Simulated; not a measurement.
## AlN (F-43m): Cu_i (void), q = +2

Wanted: the geometry of Cu_i (void) at charge +2 in AlN (F-43m), and the states that it brings. We take a cell of 54 host atoms with 1 Cu put in.

Method: plane-wave PAW DFT, r2SCAN; relaxation and single points of a defect supercell at fixed charge in a uniform background.

## 1. The starting structure

The cell holds 55 atoms: 27 Al, 27 N and 1 Cu. Its edges and angles: a = 9.269 Å, b = 9.269 Å, c = 9.269 Å, α = 60.0°, β = 60.0°, γ = 60.0°. It derives from AlN (space group F-43m). Nearest the centre at fractional (0.167, 0.833, 0.833): Cu55 at 0.00 Å, N18 at 1.89 Å, N36 at 1.89 Å, N14 at 1.89 Å, N6 at 1.89 Å, Al35 at 2.18 Å, Al31 at 2.18 Å, Al23 at 2.18 Å. The cell carries charge +2.

Coordinates:

```xyz
55
Lattice="0.0000 6.5542 6.5542 6.5542 0.0000 6.5542 6.5542 6.5542 0.0000" Properties=species:S:1:pos:R:3 pbc="T T T"
Al    0.0000    0.0000    0.0000
N     1.0924    1.0924    1.0924
Al    2.1847    2.1847    0.0000
N     3.2771    3.2771    1.0924
Al    4.3695    4.3695    0.0000
N     5.4618    5.4618    1.0924
Al    2.1847    0.0000    2.1847
N     3.2771    1.0924    3.2771
Al    4.3695    2.1847    2.1847
N     5.4618    3.2771    3.2771
Al    6.5542    4.3695    2.1847
N     7.6466    5.4618    3.2771
Al    4.3695    0.0000    4.3695
N     5.4618    1.0924    5.4618
Al    6.5542    2.1847    4.3695
N     7.6466    3.2771    5.4618
Al    8.7389    4.3695    4.3695
N     9.8313    5.4618    5.4618
Al    0.0000    2.1847    2.1847
N     1.0924    3.2771    3.2771
Al    2.1847    4.3695    2.1847
N     3.2771    5.4618    3.2771
Al    4.3695    6.5542    2.1847
N     5.4618    7.6466    3.2771
Al    2.1847    2.1847    4.3695
N     3.2771    3.2771    5.4618
Al    4.3695    4.3695    4.3695
N     5.4618    5.4618    5.4618
Al    6.5542    6.5542    4.3695
N     7.6466    7.6466    5.4618
Al    4.3695    2.1847    6.5542
N     5.4618    3.2771    7.6466
Al    6.5542    4.3695    6.5542
N     7.6466    5.4618    7.6466
Al    8.7389    6.5542    6.5542
N     9.8313    7.6466    7.6466
Al    0.0000    4.3695    4.3695
N     1.0924    5.4618    5.4618
Al    2.1847    6.5542    4.3695
N     3.2771    7.6466    5.4618
Al    4.3695    8.7389    4.3695
N     5.4618    9.8313    5.4618
Al    2.1847    4.3695    6.5542
N     3.2771    5.4618    7.6466
Al    4.3695    6.5542    6.5542
N     5.4618    7.6466    7.6466
Al    6.5542    8.7389    6.5542
N     7.6466    9.8313    7.6466
Al    4.3695    4.3695    8.7389
N     5.4618    5.4618    9.8313
Al    6.5542    6.5542    8.7389
N     7.6466    7.6466    9.8313
Al    8.7389    8.7389    8.7389
N     9.8313    9.8313    9.8313
Cu   10.9236    6.5542    6.5542
```

The host's dielectric constants go in as inputs: 4.64 for the electrons alone, 8.51 with the ions, computed on the host (DFPT, PBEsol, on the r2SCAN cell), and a cell off the functional's own equilibrium shifts the ionic part.

The cell's shortest repeat is 9.3 Å.

Spin is on, and the cell's moment is fixed at 1 μB.

## 2. Relaxing the atoms, r2SCAN

Each atom starts 0.05 Å or so off its site in a random direction: a symmetric start keeps its symmetry, and would miss off-centre moves and Jahn–Teller distortions. Forces are taken at one point at (¼, ¼, ¼). The cell holds 2 electrons fewer than the neutral one, with a uniform background that keeps it neutral on the whole. The electron count is odd, so at least one spin is unpaired; this run locks the moment at 1 μB.

The input, qp2_M1.relax/input.yaml:

```yaml
crystal:
  lattice:
    - [0.0, 2.18472995, 2.18472995]
    - [2.18472995, 0.0, 2.18472995]
    - [2.18472995, 2.18472995, 0.0]
  atoms:
    - { symbol: Al, position: [0.0, 0.0, 0.0] }
    - { symbol: "N", position: [0.25, 0.25, 0.25] }
  supercell: [3, 3, 3]
  defects:
    - { interstitial: { symbol: Cu, position: [0.166667, 0.833333, 0.833333] } }
total_charge: 2
basis:
  ecutwfc: 500
  xc_grid: 2
hamiltonian:
  xc: r2scan
  pseudopotentials: { kind: paw, paw: { folder: soft_1 } }
kpoints:
  mp_grid: { grid: [1, 1, 1], shift: [0.25, 0.25, 0.25] }
magnetization:
  spin_polarized: true
  initial_magnetization: 1
  spin_locking: { lock_magnetization: hard }
scf:
  occupations: { method: fixed }
  max_iter: 80
output:
  forces: true
  charged_corrections: { epsilon: 4.64, static_epsilon: 8.51 }
relax:
  f_tol: 0.02
  max_steps: 80
  random_displacement: { amplitude: 0.05, seed: 8093 }
checkpoint:
  write: "../qp2_M1.relax.run"
  compress: false
  write_wavefunctions: true
  write_every: 100000
```

Command:

```console
> dft run input.yaml --threads 4 --pin off --max-ram 7536MiB --backend cpu --events-out ev --progress --plain --runs-dir out
```

Numbers of over 12 decimals in the logs are rounded to 6 here.

What it wrote:

```text
[... repeated set-up lines and file paths are left out, and long positions are rounded to six places ...]
Warning: This run holds its total moment fixed (magnetization.spin_locking.lock_magnetization: hard) and mixes its density by anderson or broyden (scf.mixing.algorithm, typed or taken by auto). [...]
Engine: dft, aarch64-unknown-linux-gnu
Pseudopotentials: kind: paw
Pseudopotential: Al, paw, valence charge 3, recommended cutoff 500 eV (meta_gga), soft_1/Al.paw
Pseudopotential: N, paw, valence charge 5, recommended cutoff 500 eV (meta_gga), soft_1/N.paw
Pseudopotential: Cu, paw, valence charge 19, recommended cutoff 500 eV (meta_gga), soft_1/Cu.paw
Functional definition: r2SCAN
  parameter k0 = 0.174
  parameter k1 = 0.065
  parameter a1 = 4.9479
  exchange = r2scan_x(k0 = k0, k1 = k1, a1 = a1)
  correlation = r2scan_c
Crystal: 55 atoms, lattice volume = 563.102 Å³
Basis set: ecut = 500 eV, 14331 PW (Γ), exchange–correlation on 144×144×144 points (8 copies of the dense FFT grid, shifted against one another)
Bands: 172, of which v1, the nominal top of the filled ones, is band 117 counted from 1 (116 counted from 0)
Symmetry: 1 space group operations
k-points: 1
Non-local potential: Al, projectors of the file, l = 0: 2, l = 1: 2, l = 2: 1
Non-local potential: N, projectors of the file, l = 0: 2, l = 1: 2, l = 2: 1
Non-local potential: Cu, projectors of the file, l = 0: 3, l = 1: 2, l = 2: 3, l = 3: 1
PAW form: soft (Blöchl's): semilocal exchange-correlation on the pseudo side does not see the compensation charge
PAW frozen core: Al, regenerated for the run's functional (the file was generated under x = pbe(κ = 0.804, μ = 0.219515), c = pbe(β = 0.066725))
PAW frozen core: N, regenerated for the run's functional (the file was generated under x = pbe(κ = 0.804, μ = 0.219515), c = pbe(β = 0.066725))
PAW frozen core: Cu, regenerated for the run's functional (the file was generated under x = pbe(κ = 0.804, μ = 0.219515), c = pbe(β = 0.066725))
PAW one-centre angular grid: Al, 302 points (default); XC on 160 Gauss nodes
PAW one-centre angular grid: N, 302 points (default); XC on 160 Gauss nodes
PAW one-centre angular grid: Cu, 590 points (default); XC on 160 Gauss nodes
Initial density: superposition of atomic densities (chi_scale 0.1, normalization cell, long waves kept (reshape's long-wave potential 0.36 eV rms))
Starting moments: Σ|m| = 1 μB on 55 of 55 sites
Initial wavefunctions: pseudopotential atomic-orbital guess
Functional: x = r2scan, c = r2scan; τ floored in thin density (d = 2e-4 eV/Å³)
SCF iter   1: F=—  HF=-31741.457385 eV  |F-HF|=—  |Δ(HF+E_count)|=         —  Δρ=7.66e-2 (↑7.66e-2 ↓7.55e-2)  dr2=1.52e2  dr2_τ=3.70e0  dr2_m=6.78e-2  M=1.000 μB ∫|m|=1.006 μB  β_m=1.20  ethr=3.10e-3  ⟨swp⟩=5.0  Hψ=1176  notcnv=0  defer=102
preconditioner: auto → Resta (q_TF=auto, 2.355 Å⁻¹)  ε∞=3.3  [insulator: Δε(μ)=0.030 eV  Ē_g=15.398 eV  n_scr=136 (ndim 8)  ℏωp=23.5 eV  f_vac=0.000  ε∞_Penn≈3.3]
spin=Collinear: Resta preconditioning applied to the charge; magnetization (m = ρ↑ − ρ↓) channel mixes plain (no charge-response kernel on spin).
SCF iter   2: F=—  HF=-31710.163018 eV  |F-HF|=—  |Δ(HF+E_count)|=    3.13e1  Δρ=3.76e-2 (↑3.76e-2 ↓3.73e-2)  dr2=4.14e1  dr2_τ=2.97e-1  dr2_m=1.94e-3  M=1.000 μB ∫|m|=1.151 μB  β_m=1.20  ethr=3.10e-3  ⟨swp⟩=3.0  Hψ=610  notcnv=0  defer=106  κ⁻¹=1.0e0(r=1)
SCF iter   3: F=—  HF=-31704.473049 eV  |F-HF|=—  |Δ(HF+E_count)|=    5.69e0  Δρ=1.87e-2 (↑1.83e-2 ↓1.87e-2)  dr2=5.45e0  dr2_τ=5.55e-2  dr2_m=2.10e-2  M=1.000 μB ∫|m|=1.212 μB  β_m=1.20  ethr=3.10e-3  ⟨swp⟩=3.5  Hψ=487  notcnv=0  defer=105  κ⁻¹=5.8e-2(r=2)
SCF iter   4: F=—  HF=-31705.005860 eV  |F-HF|=—  |Δ(HF+E_count)|=   5.33e-1  Δρ=1.23e-2 (↑1.23e-2 ↓1.23e-2)  dr2=1.79e0  dr2_τ=2.63e-2  dr2_m=7.21e-3  M=1.000 μB ∫|m|=1.175 μB  β_m=1.20  ethr=2.34e-3  ⟨swp⟩=2.0  Hψ=537  notcnv=0  defer=103  κ⁻¹=1.2e-2(r=3)
SCF iter   5: F=—  HF=-31705.369631 eV  |F-HF|=—  |Δ(HF+E_count)|=   3.64e-1  Δρ=7.37e-3 (↑5.83e-3 ↓7.37e-3)  dr2=6.77e-1  dr2_τ=7.07e-3  dr2_m=1.79e-2  M=1.000 μB ∫|m|=1.192 μB  β_m=1.20  ethr=7.68e-4  ⟨swp⟩=3.0  Hψ=423  notcnv=0  defer=106  κ⁻¹=4.3e-3(r=4)
SCF iter   6: F=—  HF=-31705.377704 eV  |F-HF|=—  |Δ(HF+E_count)|=   8.07e-3  Δρ=4.26e-3 (↑3.98e-3 ↓4.26e-3)  dr2=2.64e-1  dr2_τ=2.58e-3  dr2_m=1.50e-3  M=1.000 μB ∫|m|=1.171 μB  β_m=1.20  ethr=2.91e-4  ⟨swp⟩=2.0  Hψ=364  notcnv=0  defer=107  κ⁻¹=1.5e-3(r=5)
SCF iter   7: F=—  HF=-31705.414041 eV  |F-HF|=—  |Δ(HF+E_count)|=   3.63e-2  Δρ=3.17e-3 (↑1.80e-3 ↓3.17e-3)  dr2=1.20e-1  dr2_τ=1.11e-3  dr2_m=6.15e-3  M=1.000 μB ∫|m|=1.178 μB  β_m=1.20  ethr=1.13e-4  ⟨swp⟩=3.0  Hψ=421  notcnv=0  defer=107  κ⁻¹=2.5e-4(r=6)
SCF iter   8: F=—  HF=-31705.409443 eV  |F-HF|=—  |Δ(HF+E_count)|=   4.60e-3  Δρ=1.79e-3 (↑1.56e-3 ↓1.79e-3)  dr2=5.02e-2  dr2_τ=3.06e-4  dr2_m=3.99e-4  M=1.000 μB ∫|m|=1.171 μB  β_m=1.20  ethr=5.15e-5  ⟨swp⟩=2.0  Hψ=245  notcnv=0  defer=107  κ⁻¹=6.0e-5(r=7)
SCF iter   9: F=—  HF=-31705.403168 eV  |F-HF|=—  |Δ(HF+E_count)|=   6.28e-3  Δρ=9.47e-4 (↑6.13e-4 ↓9.47e-4)  dr2=1.00e-2  dr2_τ=1.20e-4  dr2_m=4.91e-4  M=1.000 μB ∫|m|=1.172 μB  β_m=1.20  ethr=2.15e-5  ⟨swp⟩=3.0  Hψ=379  notcnv=0  defer=107  κ⁻¹=1.4e-5(r=8)
SCF iter  10: F=—  HF=-31705.402184 eV  |F-HF|=—  |Δ(HF+E_count)|=   9.83e-4  Δρ=3.50e-4 (↑3.36e-4 ↓3.50e-4)  dr2=1.43e-3  dr2_τ=2.25e-5  dr2_m=4.41e-5  M=1.000 μB ∫|m|=1.171 μB  β_m=1.20  ethr=4.29e-6  ⟨swp⟩=2.5  Hψ=418  notcnv=0  defer=107  κ⁻¹=3.2e-5(r=8)
SCF iter  11: F=—  HF=-31705.402615 eV  |F-HF|=—  |Δ(HF+E_count)|=   4.30e-4  Δρ=2.50e-4 (↑2.36e-4 ↓2.50e-4)  dr2=7.52e-4  dr2_τ=4.75e-6  dr2_m=1.53e-5  M=1.000 μB ∫|m|=1.172 μB  β_m=1.20  ethr=6.15e-7  ⟨swp⟩=2.0  Hψ=550  notcnv=0  defer=107  κ⁻¹=6.1e-5(r=8)
SCF iter  12: F=—  HF=-31705.402910 eV  |F-HF|=—  |Δ(HF+E_count)|=   2.95e-4  Δρ=2.19e-4 (↑1.54e-4 ↓2.19e-4)  dr2=4.44e-4  dr2_τ=2.22e-6  dr2_m=1.16e-5  M=1.000 μB ∫|m|=1.172 μB  β_m=1.20  ethr=3.23e-7  ⟨swp⟩=2.5  Hψ=355  notcnv=0  defer=107  κ⁻¹=5.9e-5(r=8)
SCF iter  13: F=—  HF=-31705.403084 eV  |F-HF|=—  |Δ(HF+E_count)|=   1.74e-4  Δρ=1.15e-4 (↑9.85e-5 ↓1.15e-4)  dr2=1.41e-4  dr2_τ=6.82e-7  dr2_m=1.63e-6  M=1.000 μB ∫|m|=1.172 μB  β_m=1.20  ethr=1.91e-7  ⟨swp⟩=2.5  Hψ=445  notcnv=0  defer=107  κ⁻¹=3.2e-5(r=8)
SCF iter  14: F=—  HF=-31705.403098 eV  |F-HF|=—  |Δ(HF+E_count)|=   1.37e-5  Δρ=5.58e-5 (↑4.54e-5 ↓5.58e-5)  dr2=3.77e-5  dr2_τ=4.34e-7  dr2_m=1.65e-6  M=1.000 μB ∫|m|=1.172 μB  β_m=1.20  ethr=6.04e-8  ⟨swp⟩=2.0  Hψ=286  notcnv=0  defer=107  κ⁻¹=2.4e-5(r=8)
[...]
SCF iter   4: F=—  HF=-31709.106303 eV  |F-HF|=—  |Δ(HF+E_count)|=   4.96e-6  Δρ=2.56e-5 (↑2.22e-5 ↓2.56e-5)  dr2=5.55e-6  dr2_τ=3.76e-8  dr2_m=2.39e-7  M=1.000 μB ∫|m|=1.178 μB  β_m=1.20  ethr=1.43e-8  ⟨swp⟩=2.0  Hψ=475  notcnv=0  defer=102  κ⁻¹=1.4e-2(r=3)
SCF iter   5: F=—  HF=-31709.106306 eV  |F-HF|=—  |Δ(HF+E_count)|=   3.04e-6  Δρ=1.31e-5 (↑1.19e-5 ↓1.31e-5)  dr2=1.41e-6  dr2_τ=9.73e-9  dr2_m=2.94e-8  M=1.000 μB ∫|m|=1.178 μB  β_m=1.20  ethr=2.38e-9  ⟨swp⟩=2.0  Hψ=475  notcnv=0  defer=102  κ⁻¹=2.6e-3(r=4)
SCF iter   6: F=—  HF=-31709.106307 eV  |F-HF|=—  |Δ(HF+E_count)|=   1.10e-6  Δρ=9.07e-6 (↑6.36e-6 ↓9.07e-6)  dr2=5.52e-7  dr2_τ=2.74e-9  dr2_m=2.49e-8  M=1.000 μB ∫|m|=1.178 μB  β_m=1.20  ethr=6.07e-10  ⟨swp⟩=2.0  Hψ=475  notcnv=0  defer=102  κ⁻¹=1.0e-3(r=5)
SCF iter   7: F=—  HF=-31709.106307 eV  |F-HF|=—  |Δ(HF+E_count)|=   4.07e-7  Δρ=6.18e-6 (↑3.74e-6 ↓6.18e-6)  dr2=2.48e-7  dr2_τ=1.32e-9  dr2_m=1.25e-8  M=1.000 μB ∫|m|=1.178 μB  β_m=1.20  ethr=2.37e-10  ⟨swp⟩=2.0  Hψ=475  notcnv=0  defer=102  κ⁻¹=1.5e-4(r=6)
SCF iter   8: F=—  HF=-31709.106308 eV  |F-HF|=—  |Δ(HF+E_count)|=   2.42e-7  Δρ=3.91e-6 (↑2.02e-6 ↓3.91e-6)  dr2=8.73e-8  dr2_τ=5.94e-10  dr2_m=6.07e-9  M=1.000 μB ∫|m|=1.178 μB  β_m=1.20  ethr=4.29e-11  ⟨swp⟩=2.0  Hψ=908  notcnv=0  κ⁻¹=3.4e-5(r=7)
SCF iter   9: F=—  HF=-31709.106308 eV  |F-HF|=—  |Δ(HF+E_count)|=   6.91e-8  Δρ=2.58e-6 (↑1.64e-6 ↓2.58e-6)  dr2=4.20e-8  dr2_τ=2.00e-10  dr2_m=1.84e-9  M=1.000 μB ∫|m|=1.178 μB  β_m=1.20  ethr=3.75e-11  ⟨swp⟩=3.0  Hψ=818  notcnv=0  κ⁻¹=9.5e-6(r=8)
SCF iter  10: F=-31709.106308 eV  HF=-31709.106308 eV  |F-HF|=9.77e-9  |Δ(HF+E_count)|=   4.92e-8  Δρ=1.20e-6 (↑1.11e-6 ↓1.20e-6)  dr2=1.27e-8  dr2_τ=7.92e-11  dr2_m=6.17e-11  M=1.000 μB ∫|m|=1.178 μB  ethr=1.80e-11  ⟨swp⟩=3.0  Hψ=818  notcnv=0
SCF 8 converged in 10 iterations: F = -31709.106308 eV  dr2 = 1.27e-8
relax step   8: F+E_penalty+E_count = -31709.10630786 eV  Δ(F+E_penalty+E_count) = -9.710e-5 eV  max|allowed force component| = 9.747e-3 eV/Å  Δτ_max = 0.0035 Å  (10 SCF iters, accepted)
NSCF: frozen V_eff on 1 k-points
the band table was solved once a step of the walk had ended and its energy, with any forces and stress, was formed, with the checks that follow a solve (1998 applications of the Hamiltonian). They found nothing against the state; [...]
iter 1 solved again at ethr=5.45e-12 eV; its pass at ethr=3.10e-3 eV (dr2=1.27e-8 eV) is discarded
SCF iter   1: F=—  HF=-31709.106308 eV  |F-HF|=—  |Δ(HF+E_count)|=         —  Δρ=1.20e-6 (↑1.11e-6 ↓1.20e-6)  dr2=1.27e-8  dr2_τ=7.91e-11  dr2_m=6.16e-11  M=1.000 μB ∫|m|=1.178 μB  β_m=1.20  ethr=5.45e-12  ⟨swp⟩=1.0  Hψ=956  notcnv=0
SCF iter   2: F=-31709.106308 eV  HF=-31709.106308 eV  |F-HF|=5.81e-9  |Δ(HF+E_count)|=   5.56e-9  Δρ=9.71e-7 (↑8.31e-7 ↓9.71e-7)  dr2=7.97e-9  dr2_τ=3.92e-11  dr2_m=4.09e-11  M=1.000 μB ∫|m|=1.178 μB  ethr=5.45e-12  ⟨swp⟩=2.0  Hψ=585  notcnv=0
SCF 9 converged in 2 iterations: F = -31709.106308 eV  dr2 = 7.97e-9
NSCF: frozen V_eff on 1 k-points
the band table was solved once a step of the walk had ended and its energy, with any forces and stress, was formed, with the checks that follow a solve (1333 applications of the Hamiltonian). They found nothing against the state; [...]
SCF converged after 2 iterations
Stability not checked: this state was not tested for a lower state beside it, because the mixer in use, unlike msr1, does not test its closes by its own steps (another_mixer; see scf.mixing.algorithm and scf.lower_state_search)
Magnetization: 1.0000 μB (117.0000 up, 116.0000 down)
Absolute magnetization: 1.1799 μB (∫|ρ↑−ρ↓|, with the PAW one-centre terms)
Spin contamination: 0.0034 ħ² per cell (⟨S²⟩ above its minimum at these occupations)
Per-site moments (μB) at R_I (Å): [(-0.000438634, 0.755669), (0.000413519, 0.755669), (-2.8370079107005117e-5, 0.776664), [... 52 left out ...]
Free energy (F): -31709.106308 eV
Harris-Foulkes:  -31709.106308 eV  (|F-HF|=5.81e-9)
Internal energy: -31709.106308 eV  (E = F + TS)
E sigma→0 (E₀):  -31709.106308 eV
Fermi energy:    7.373742 (↑ 7.266765, ↓ 7.373742) eV
--- Per-component energies (eV) ---
  E_band       = -187.933663
  E_kinetic    = 4511.730331
  E_local      = -13557.623704  (includes V_loc(G=0)·N_el)
  E_nonlocal   = 2071.188353
  E_hartree    = 5654.683655
  E_xc         = -2647.799184
  E_vxc        = -3253.297876  (∫ρ·V_xc dr)
  E_paw        = -18162.825944  (= ΣΔE_a)
  E_vpaw       = -1443.915471  (= ΣTr[D̂ρ^β])
  E_aug_tail   = 0.000161  (compensation charges beyond the density's cutoff)
  E_vtau       = 174.617097  (kinetic-family band-sum trace: ∫τ·v_τ [+ j·A + Jᵃ·Aᵃ] dr)
  E_ewald      = -9575.737702
  E_core_change = -2.722275  (= ΣΔE_core)
  E_smearing   = -0.000000  (= −TS)
  E_closure    = -0.000000  (closes the sum)
  E_deformation_potential = 35.330336  (in the stress; not in F)
  Σ components = -31709.106308   (vs F -31709.106308, Δ=0.00e0)
--- Forces (eV/Å), atoms counted from 1 ---
  atom   1  Al     0.00159827     0.00081539    -0.00195647
  atom   2  N      0.00017002    -0.00053891     0.00118284
  [... 2 atoms left out ...]
  atom   5  Al    -0.00099979     0.00020815    -0.00272769
  atom   6  N      0.00110825    -0.00706706    -0.00603322
  [... 6 atoms left out ...]
  atom  13  Al    -0.00034441    -0.00140078    -0.00121951
  atom  14  N      0.00260735    -0.00441212    -0.00199387
  [... 3 atoms left out ...]
  atom  18  N     -0.00582398     0.00218516     0.00567302
  [... 4 atoms left out ...]
  atom  23  Al    -0.00704522     0.00423578     0.00100013
  [... 7 atoms left out ...]
  atom  31  Al    -0.00527950     0.00252758     0.00292841
  [... 3 atoms left out ...]
  atom  35  Al     0.00512443    -0.00515975    -0.00543968
  atom  36  N     -0.00252936     0.00278011     0.00286677
  [... 18 atoms left out ...]
  atom  55  Cu     0.00963530     0.00087232     0.00421378
  max |Σ_I F_I| component: 4.57e-3 eV/Å
--- Charged-cell corrections in eV (Makov–Payne, q = +2.000 e, ε = 8.510) ---
  F (periodic)     = -31709.106308  (uncorrected; the corrections below are reported, never added to it)
  E_corr1          = +1.183667  (monopole, q²α_M/2εL)
  F Makov-Payne    = -31707.922641  (F + E_corr1; no measured alignment; for a localised charge, not one spread in a band: unchecked)
  no potential alignment in this run, which stands beside a crystal: run the host's input off dft write-host-input, and read the two finished runs by dft place-levels (neither reads a slab, a wire or a sheet, whose cell leaves a vacuum)
--- Band table (eV) ---
  k-point 0 ↑: bands = ["-109.5587", "-65.7752", "-65.3955", "-65.0187", [... 164 left out ...] "18.3267", "18.9113", "19.1098", "19.1159"]
  k-point 0 ↓: bands = ["-109.0290", "-64.9783", "-64.8847", "-64.7886", [... 164 left out ...] "18.3556", "18.9183", "19.1223", "19.1245"]
--- Relaxed structure (8 steps of the walk, 8 accepted, 0 SCFs on fresh bases) ---
  F+E_penalty+E_count = -31709.10630786 eV   max|allowed force component| = 9.747e-3 eV/Å
  atoms:
    - { symbol: Al, position: [-0.011484, 0.012168, 0.011413] }
    - { symbol: N, position: [0.083823, 0.085255, 0.084567] }
    [... 2 atoms left out ...]
    - { symbol: Al, position: [-0.012251, 0.011875, 0.654162] }
    - { symbol: N, position: [0.079844, 0.088594, 0.747842] }
    [... 6 atoms left out ...]
    - { symbol: Al, position: [-0.012290, 0.654875, 0.011164] }
    - { symbol: N, position: [0.079732, 0.748439, 0.087908] }
    [... 3 atoms left out ...]
    - { symbol: N, position: [0.077753, 0.750606, 0.750122] }
    [... 4 atoms left out ...]
    - { symbol: Al, position: [0.346278, 0.013371, 0.653726] }
    [... 7 atoms left out ...]
    - { symbol: Al, position: [0.346226, 0.654554, 0.012525] }
    [... 3 atoms left out ...]
    - { symbol: Al, position: [0.343797, 0.655670, 0.654894] }
    - { symbol: N, position: [0.419875, 0.750201, 0.749471] }
    [... 18 atoms left out ...]
    - { symbol: Cu, position: [0.169330, 0.833857, 0.832976] }
```

Run time: 3.4 min. Hardware: 4 threads of Arm Neoverse V1, shared host; peak memory 1.9 GiB.

Relaxation path:

```
step  energy less that of the first step (eV)  largest force component (eV/Å)
   1                                   0.0000                          6.6632
   2                                  -2.4622                          3.7025
   3                                  -3.6852                          0.3723
   4                                  -3.7007                          0.1315
   5                                  -3.7027                          0.0418
   6                                  -3.7030                          0.0369
   7                                  -3.7031                          0.0268
   8                                  -3.7032                          0.0097
```

The atoms that moved most (Å, from the sites as typed, ahead of the random displacement, the mean shift of all atoms taken out):

```
atom      dx      dy      dz  length
Al23  -0.001   0.004   0.172   0.172
Al31  -0.001   0.171   0.004   0.171
Al13  -0.008  -0.003  -0.159   0.159
 Al5  -0.008  -0.158  -0.003   0.158
Al35  -0.153  -0.005  -0.004   0.153
 Al1   0.151   0.004   0.004   0.151
Al53  -0.023   0.032   0.032   0.051
 N18   0.001  -0.032  -0.033   0.046
```

The largest force component ends at 0.0097 eV/Å, within the tolerance of 0.02 eV/Å. The energy fell by 3.70 eV, counted from the randomly displaced start.

Neighbours of Cu55 at the end:

```
atom  distance (Å)
 N36         1.896
  N6         1.928
 N14         1.930
 N18         1.951
Al35         2.335
Al31         2.336
Al23         2.336
 Al1         2.338
 Al5         2.362
Al13         2.364
```

(Continued in part 2 of 2.)

[Logs are printed without paths, hosts, clocks, repeated set-up lines and the standing remarks that a program may print on its own settings, such as how far it seeks lower states.]

[Hosts, paths, dates, database ids (printed as entryN), source tags and the programs' standing remarks are cut or masked in the printed files.]

[A defect's name tells the site on which it was built; relaxed atoms can leave that site.]

[For some hosts the program warned that the k-mesh of the response run may be too coarse for force constants and the static dielectric constant; such warnings are not shown here.]
